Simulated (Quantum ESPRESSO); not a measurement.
# Monolayer GaS, strain +4 %: surface electronic structure, part 2 of 4

Aim: the bands that angle-resolved photoemission would see on monolayer GaS, strain +4 %, and the vacuum level.

Quantum ESPRESSO 7.5; DFT, PBEsol, plane waves, ultrasoft GBRV pseudopotentials, scalar-relativistic.

So far: Starting point; Projected DOS and spectra.

## (3) Relaxing the atoms

System of this step: GaS. The cell holds 4 atoms: 2 S and 2 Ga. Cell: a = 3.728 Å, b = 3.728 Å, c = 19.650 Å, α = 90.0°, β = 90.0°, γ = 120.0°. It derives from GaS. How the cell was made: sheets cut from a layered crystal; 1 sheet; biaxial strain (%): 4. Regions: L1, 1 atom (1 S); L2, 1 atom (1 Ga); L3, 1 atom (1 Ga); rest, 1 atom (1 S). Vacuum lies along c.

Levels and vacuum steps follow bond lengths, so the atoms are relaxed first. A dispersion term is on.

Contents of relax.in:

```
&control
  calculation = 'relax'
  prefix = 'pes'
  outdir = './tmp'
  pseudo_dir = './pp'
  tprnfor = .true.
  nstep = 45
  forc_conv_thr = 0.00117
/
&system
  ibrav = 0
  nat = 4
  ntyp = 2
  ecutwfc = 40.0
  ecutrho = 200.0
  occupations = 'smearing'
  nbnd = 33
  smearing = 'fd'
  degauss = 0.00147
  vdw_corr = 'dft-d3'
  dftd3_version = 4
/
&electrons
  conv_thr = 2.4e-08
  mixing_beta = 0.3
  electron_maxstep = 120
  mixing_mode = 'local-TF'
/
&ions
/
ATOMIC_SPECIES
S 32.0600 s_pbesol_v1.4.uspp.F.UPF
Ga 69.7230 ga_pbesol_v1.4.uspp.F.UPF
CELL_PARAMETERS angstrom
 3.728400000 0.000000000 0.000000000
 -1.864200000 3.228889116 0.000000000
 0.000000000 0.000000000 19.650000000
ATOMIC_POSITIONS crystal
S 0.666666667 0.333333333 0.618320611
Ga 0.333333333 0.666666667 0.563104326
Ga 0.333333333 0.666666667 0.436895674
S 0.666666667 0.333333333 0.381679389
K_POINTS automatic
6 6 1 0 0 0
```

Launch:

```console
$ OMP_NUM_THREADS=1 mpirun -n 4 pw.x -nk 4 -in relax.in > relax.out
```

The log of the run:

```text
[banner, memory and clock lines left out]
Program PWSCF v.7.5 starts

          URL

     Message from routine setup:
     using ibrav=0 with symmetry is DISCOURAGED, use correct ibrav instead

     G-vector sticks info

     bravais-lattice index     =            0
     lattice parameter (alat)  =       7.0457  a.u.
     unit-cell volume          =    1596.3745 (a.u.)^3
     number of atoms/cell      =            4
     number of atomic types    =            2
     number of electrons       =        50.00
     number of Kohn-Sham states=           33
     kinetic-energy cutoff     =      40.0000  Ry
     charge density cutoff     =     200.0000  Ry
     scf convergence threshold =      2.4E-08
     mixing beta               =       0.3000
     number of iterations used =            8  local-TF  mixing
     energy convergence thresh.=      1.0E-04
     force convergence thresh. =      1.2E-03
     Exchange-correlation= SLA  PW   PSX  PSC
                           (   1   4  10   8   0   0   0)
     nstep                     =           45

     celldm(1)=   7.045655  celldm(2)=   0.000000  celldm(3)=   0.000000
     celldm(4)=   0.000000  celldm(5)=   0.000000  celldm(6)=   0.000000

     crystal axes: (cart. coord. in units of alat)
               a(1) = (   1.000000   0.000000   0.000000 )
               a(2) = (  -0.500000   0.866025   0.000000 )
               a(3) = (   0.000000   0.000000   5.270357 )

     reciprocal axes: (cart. coord. in units 2 pi/alat)
               b(1) = (  1.000000  0.577350 -0.000000 )
               b(2) = (  0.000000  1.154701  0.000000 )
               b(3) = (  0.000000 -0.000000  0.189740 )

     PseudoPot. # 1 for S  read from file:
     ./pp/s_pbesol_v1.4.uspp.F.UPF
     Pseudo is Ultrasoft + core correction, Zval =  6.0
     Generated by new atomic code, or converted to UPF format
     Using radial grid of  907 points,  6 beta functions with:
                l(1) =   0
                l(2) =   0
                l(3) =   1
                l(4) =   1
                l(5) =   2
                l(6) =   2
     Q(r) pseudized with  8 coefficients,  rinner =    1.300   1.300   1.300
                                                       1.300   1.300

     PseudoPot. # 2 for Ga read from file:
     ./pp/ga_pbesol_v1.4.uspp.F.UPF
     Pseudo is Ultrasoft + core correction, Zval = 19.0
     Generated by new atomic code, or converted to UPF format
     Using radial grid of  871 points,  6 beta functions with:
                l(1) =   0
                l(2) =   0
                l(3) =   1
                l(4) =   1
                l(5) =   2
                l(6) =   2
     Q(r) pseudized with  8 coefficients,  rinner =    1.250   1.250   1.250
                                                       1.250   1.250

     atomic species   valence    mass     pseudopotential
     S                 6.00    32.06000     S ( 1.00)
     Ga               19.00    69.72300     Ga( 1.00)

     12 Sym. Ops. (no inversion) found

   Cartesian axes

     site n.     atom                  positions (alat units)
         1        S      tau(   1) = (   0.5000000   0.2886751   3.2587705  )
         2        Ga     tau(   2) = (  -0.0000000   0.5773503   2.9677610  )
         3        Ga     tau(   3) = (  -0.0000000   0.5773503   2.3025963  )
         4        S      tau(   4) = (   0.5000000   0.2886751   2.0115867  )

     DFT-D3 Dispersion Correction (3-body terms):
       Reference C6 values for interpolation:

         atom   Coordination number   C6
         S          0.000           268.01
         S          0.995           261.99
         S          1.990           251.62
         Ga         0.000           967.50
         Ga         0.960           843.30
         Ga         1.931           515.75
         Ga         2.923           344.63

       Values used:

         atom   Coordination number  R0_AB[au]  C6      C8
         S          2.965            3.128    251.62  12327.26
         Ga         4.118            3.740    344.63  38742.77
         Ga         4.118            3.740    344.63  38742.77
         S          2.965            3.128    251.62  12327.26

         Molecular C6 ( Ry / a.u.^6 ) =      4729.62

     number of k points=     7  Fermi-Dirac smearing, width (Ry)=  0.0015
                       cart. coord. in units 2pi/alat
        k(    1) = (   0.0000000   0.0000000   0.0000000), wk =   0.0555556
        k(    2) = (   0.0000000   0.1924501   0.0000000), wk =   0.3333333
        k(    3) = (   0.0000000   0.3849002   0.0000000), wk =   0.3333333
        k(    4) = (   0.0000000  -0.5773503   0.0000000), wk =   0.1666667
        k(    5) = (   0.1666667   0.2886751   0.0000000), wk =   0.3333333
        k(    6) = (   0.1666667   0.4811252   0.0000000), wk =   0.6666667
        k(    7) = (   0.3333333   0.5773503   0.0000000), wk =   0.1111111

     Dense  grid:    76115 G-vectors     FFT dimensions: (  32,  32, 180)

     Smooth grid:    54515 G-vectors     FFT dimensions: (  30,  30, 150)

     Initial potential from superposition of free atoms

     starting charge      47.9999, renormalised to      50.0000

     negative rho (up, down):  2.400E-03 0.000E+00
     Starting wfcs are   32 randomized atomic wfcs +    1 random wfcs

     per-process dynamical memory:    62.4 Mb

     Self-consistent Calculation

     iteration #  1     ecut=    40.00 Ry     beta= 0.30
     Davidson diagonalization with overlap
     ethr =  1.00E-02,  avg # of iterations =  8.1

     negative rho (up, down):  3.909E-03 0.000E+00

     total energy              =    -878.63696365 Ry
     estimated scf accuracy    <       9.41337269 Ry

     iteration #  2     ecut=    40.00 Ry     beta= 0.30
     Davidson diagonalization with overlap
     ethr =  1.00E-02,  avg # of iterations =  1.6

     negative rho (up, down):  8.310E-03 0.000E+00

     total energy              =    -877.93457321 Ry
     estimated scf accuracy    <       2.84601749 Ry

     iteration #  3     ecut=    40.00 Ry     beta= 0.30
     Davidson diagonalization with overlap
     ethr =  5.69E-03,  avg # of iterations =  2.0

     negative rho (up, down):  1.647E-02 0.000E+00

     total energy              =    -878.14132129 Ry
     estimated scf accuracy    <       0.31446402 Ry

     iteration #  4     ecut=    40.00 Ry     beta= 0.30
     Davidson diagonalization with overlap
     ethr =  6.29E-04,  avg # of iterations =  5.0

     negative rho (up, down):  1.983E-02 0.000E+00

     total energy              =    -878.18126240 Ry
     estimated scf accuracy    <       0.15326047 Ry

[...]
k = 0.1667 0.4811 0.0000 (  6829 PWs)   bands (ev):

[...]
k = 0.3333 0.5774 0.0000 (  6879 PWs)   bands (ev):

[...]
7.0398

     the Fermi energy is    -0.7510 ev

!    total energy              =    -878.23074914 Ry
[...]
smearing contrib. (-TS)   =      -0.00000000 Ry
     internal energy E=F+TS    =    -878.23074914 Ry

     The total energy is F=E-TS. E is the sum of the following terms:
     one-electron contribution =   -3131.97385304 Ry
     hartree contribution      =    1567.45125928 Ry
     xc contribution           =    -112.62682815 Ry
     ewald contribution        =     798.96485117 Ry
     DFT-D3 Dispersion         =      -0.04617840 Ry

     convergence has been achieved in  11 iterations

[...]
Forces acting on atoms (cartesian axes, Ry/au):

     atom    1 type  1   force =    -0.00000000   -0.00000000    0.00243697
     atom    2 type  2   force =    -0.00000000   -0.00000000   -0.00462282
     atom    3 type  2   force =     0.00000000    0.00000000    0.00462282
     atom    4 type  1   force =     0.00000000    0.00000000   -0.00243697

     Total force =     0.007390     Total SCF correction =     0.000116
     Energy error            =      2.6E-04 Ry
     Gradient error          =      4.6E-03 Ry/Bohr

     number of scf cycles    =   7
     number of bfgs steps    =   6

     energy             old  =    -878.2304867161 Ry
     energy             new  =    -878.2307491364 Ry

     CASE: energy            _new < energy            _old

     new trust radius        =       0.0084503294 bohr
     new conv_thr            =       0.0000000006 Ry

ATOMIC_POSITIONS (crystal)
S                0.6666666670        0.3333333330        0.6127488276
Ga               0.3333333330        0.6666666670        0.5618404873
Ga               0.3333333330        0.6666666670        0.4381595127
S                0.6666666670        0.3333333330        0.3872511724

     XML data file
     NEW-OLD atomic charge density approx. for the potential

[...]
per-process dynamical memory:    70.8 Mb

     Self-consistent Calculation

[...]
Threshold (ethr) on eigenvalues was too large:
     Diagonalizing with lowered threshold

[...]
total energy              =    -878.23079914 Ry
[...]
iteration #  3     ecut=    40.00 Ry     beta= 0.30
     Davidson diagonalization with overlap
     ethr =  4.67E-08,  avg # of iterations =  2.0

[...]
total energy              =    -878.23080206 Ry
     estimated scf accuracy    <       0.00000176 Ry

     iteration #  4     ecut=    40.00 Ry     beta= 0.30
     Davidson diagonalization with overlap
     ethr =  3.51E-09,  avg # of iterations =  2.3

     negative rho (up, down):  2.840E-04 0.000E+00

     total energy              =    -878.23080196 Ry
     estimated scf accuracy    <       0.00000062 Ry

     iteration #  5     ecut=    40.00 Ry     beta= 0.30
     Davidson diagonalization with overlap
     ethr =  1.24E-09,  avg # of iterations =  2.3

     negative rho (up, down):  2.963E-04 0.000E+00

     total energy              =    -878.23080207 Ry
     estimated scf accuracy    <       0.00000019 Ry

     iteration #  6     ecut=    40.00 Ry     beta= 0.30
     Davidson diagonalization with overlap
     ethr =  3.80E-10,  avg # of iterations =  2.6

     negative rho (up, down):  3.190E-04 0.000E+00

     total energy              =    -878.23080214 Ry
     estimated scf accuracy    <       0.00000008 Ry

     iteration #  7     ecut=    40.00 Ry     beta= 0.30
     Davidson diagonalization with overlap
     ethr =  1.51E-10,  avg # of iterations =  2.9

     negative rho (up, down):  3.395E-04 0.000E+00

     total energy              =    -878.23080216 Ry
     estimated scf accuracy    <       0.00000003 Ry

     iteration #  8     ecut=    40.00 Ry     beta= 0.30
     Davidson diagonalization with overlap
     ethr =  5.44E-11,  avg # of iterations =  3.4

     negative rho (up, down):  3.505E-04 0.000E+00

     total energy              =    -878.23080217 Ry
     estimated scf accuracy    <          2.6E-09 Ry

     iteration #  9     ecut=    40.00 Ry     beta= 0.30
     Davidson diagonalization with overlap
     ethr =  5.16E-12,  avg # of iterations =  4.1

     negative rho (up, down):  3.515E-04 0.000E+00

     total energy              =    -878.23080217 Ry
     estimated scf accuracy    <          1.2E-09 Ry

     iteration # 10     ecut=    40.00 Ry     beta= 0.30
     Davidson diagonalization with overlap
     ethr =  2.40E-12,  avg # of iterations =  2.4

     negative rho (up, down):  3.520E-04 0.000E+00

     End of self-consistent calculation

          k = 0.0000 0.0000 0.0000 (  6753 PWs)   bands (ev):

[...]
4.3877

          k = 0.0000 0.1925 0.0000 (  6798 PWs)   bands (ev):

[...]
5.3982

          k = 0.0000 0.3849 0.0000 (  6808 PWs)   bands (ev):

[...]
6.3548

          k = 0.0000-0.5774 0.0000 (  6816 PWs)   bands (ev):

[...]
7.0651

          k = 0.1667 0.2887 0.0000 (  6803 PWs)   bands (ev):

[...]
5.5663

          k = 0.1667 0.4811 0.0000 (  6829 PWs)   bands (ev):

   -95.1492 -95.1492 -95.1481 -95.1478 -95.1198 -95.1036 -16.0329 -15.9580
   -15.8985 -15.8106 -15.7509 -15.7025 -15.6991 -15.6182 -15.5899 -15.4732
   -13.3862 -13.2391  -8.2780  -7.2682  -5.0871  -4.6052  -4.3190  -3.2487
    -2.5097   1.4165   1.8115   3.2218   3.8284   3.8878   5.6849   6.4997
     6.5534

          k = 0.3333 0.5774 0.0000 (  6879 PWs)   bands (ev):

   -95.1493 -95.1493 -95.1482 -95.1482 -95.1200 -95.1036 -16.0371 -15.9681
   -15.8990 -15.8178 -15.7426 -15.7095 -15.6983 -15.6052 -15.6028 -15.4673
   -13.1421 -13.0306  -8.3850  -7.3707  -5.8182  -5.3865  -3.8084  -3.0878
    -2.9482   1.2552   2.2416   3.4819   4.4759   4.8937   5.7797   6.5977
     7.0326

     the Fermi energy is    -0.7516 ev

!    total energy              =    -878.23080219 Ry
     estimated scf accuracy    <          2.7E-10 Ry
     smearing contrib. (-TS)   =      -0.00000000 Ry
     internal energy E=F+TS    =    -878.23080219 Ry

     The total energy is F=E-TS. E is the sum of the following terms:
     one-electron contribution =   -3134.42878801 Ry
     hartree contribution      =    1568.67167110 Ry
     xc contribution           =    -112.62467962 Ry
     ewald contribution        =     800.19717821 Ry
     DFT-D3 Dispersion         =      -0.04618387 Ry

     convergence has been achieved in  10 iterations

     negative rho (up, down):  3.520E-04 0.000E+00

     Forces acting on atoms (cartesian axes, Ry/au):

     atom    1 type  1   force =     0.00000000    0.00000000    0.00090409
     atom    2 type  2   force =    -0.00000000   -0.00000000   -0.00075409
     atom    3 type  2   force =     0.00000000   -0.00000000    0.00075409
     atom    4 type  1   force =     0.00000000    0.00000000   -0.00090409

     Total force =     0.001665     Total SCF correction =     0.000052
     Energy error            =      5.3E-05 Ry
     Gradient error          =      9.0E-04 Ry/Bohr

     bfgs converged in   8 scf cycles and   7 bfgs steps
     (criteria: energy <  1.0E-04 Ry, force <  1.2E-03 Ry/Bohr)

     End of BFGS Geometry Optimization

     Final energy             =    -878.2308021855 Ry

     File ./tmp/pes.bfgs deleted, as requested
Begin final coordinates

ATOMIC_POSITIONS (crystal)
S                0.6666666670        0.3333333330        0.6127488276
Ga               0.3333333330        0.6666666670        0.5618404873
Ga               0.3333333330        0.6666666670        0.4381595127
S                0.6666666670        0.3333333330        0.3872511724
End final coordinates

     XML data file, charge density, pseudopotentials, collected wavefunctions

                                        0.00s GPU  (     733 calls)
```

The job ended after 1.9 min (4 MPI ranks of Arm Neoverse V2, shared host).

The steps of the relaxation:

| step | energy less that of the first step (eV) | largest force (eV/Å) |
| --- | --- | --- |
| 1 | 0.0000 | 0.6055 |
| 2 | -0.0152 | 0.4776 |
| 3 | -0.0268 | 0.3602 |
| 4 | -0.0384 | 0.2115 |
| 5 | -0.0487 | 0.3148 |
| 6 | -0.0537 | 0.2746 |
| 7 | -0.0573 | 0.1189 |
| 8 | -0.0580 | 0.0232 |

The atoms that moved most (Å):

| atom | dx | dy | dz | length |
| --- | --- | --- | --- | --- |
| S4 | 0.000 | 0.000 | 0.109 | 0.109 |
| S1 | 0.000 | 0.000 | -0.109 | 0.109 |
| Ga2 | 0.000 | 0.000 | -0.025 | 0.025 |
| Ga3 | 0.000 | 0.000 | 0.025 | 0.025 |

Final coordinates:

```xyz
4
Lattice="3.7284 0.0000 0.0000 -1.8642 3.2289 0.0000 0.0000 0.0000 19.6500" Properties=species:S:1:pos:R:3
S     1.8642    1.0763   12.0405
Ga    0.0000    2.1526   11.0402
Ga    0.0000    2.1526    8.6098
S     1.8642    1.0763    7.6095
```

This step gave:

```
free energy       : -11948.9388 eV
Fermi energy      : -0.7516 eV
gap on the k-mesh : 1.594 eV
```

The relaxation ends 15 meV an atom lower, with a largest force of 0.023 eV/Å.

(Continued in part 3 of 4.)

[Logs are printed without paths, hosts, clocks, repeated set-up lines and the standing remarks that a program may print on its own settings, such as how far it seeks lower states.]

[Hosts, paths, dates, database ids (printed as entryN), source tags and the programs' standing remarks are cut or masked in the printed files.]

[Maps of the electrostatic potential energy from the unnamed code leave out the sawtooth potential of an applied field or a dipole correction, so their vacuum need not be flat; work functions include it.]
